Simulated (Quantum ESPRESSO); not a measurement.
```xyz
5
Lattice="-3.246 3.246 2.015 3.246 -3.246 2.015 3.246 3.246 -2.015" Properties=species:S:1:pos:R:3 pbc="T T T" subject="Fixed-spin-moment curve of VAu4" method="PBEsol; plane waves with GBRV 1.5 PBEsol potentials, no spin-orbit coupling (and 1 further level or step)" program="Quantum ESPRESSO 7.5" settings_of_one_run="GBRV 1.5 PBEsol, potential files Au: au_pbesol_v1.uspp.F.UPF, V: v_pbesol_v1.4.uspp.F.UPF, cutoff 544.23 eV, 8×8×8 k-mesh, 39 bands, fermi-dirac occupations, smearing width 0.05 eV, collinear spin, SCF threshold 1.00e-8, starting moments 1.5 0 0 0 0 μB" cost="8 runs, 25 min in all on 2 MPI ranks of Intel Xeon Platinum 8488C (Sapphire Rapids), shared host (the runs of this entry)" notes="The run is spin-polarised, with a total moment of 1.92 μB a cell (absolute 2.16). The cell holds one seeded atom, so opposed orders, which may lie lower, cannot form in it." moment_of_the_free_run="1.92 μB a cell" energy_at_zero_total_moment="291 meV a cell over the lowest" delta_e_delta_m2_from_the_lowest_point_to_2p16_and_to_1p73_mu_b="161 and 231 meV/μB²"
V     0.000    0.000    0.000
Au    1.329    3.917    0.000
Au    1.917   -0.671    2.015
Au    2.574    1.329    0.000
Au    0.671    1.917    2.015
```

[Logs and program files are shortened in this print: banners, set-up blocks, solver, clock and traceback lines can be left out without a mark of their own.]

[Logs are printed without paths, hosts, clocks, repeated set-up lines and the standing remarks that a program may print on its own settings, such as how far it seeks lower states.]

[Hosts, paths, dates, database ids (printed as entryN), source tags and the programs' standing remarks are cut or masked in the printed files.]

[Where a cell is said to come from a database of computed structures, the database is the Materials Project.]
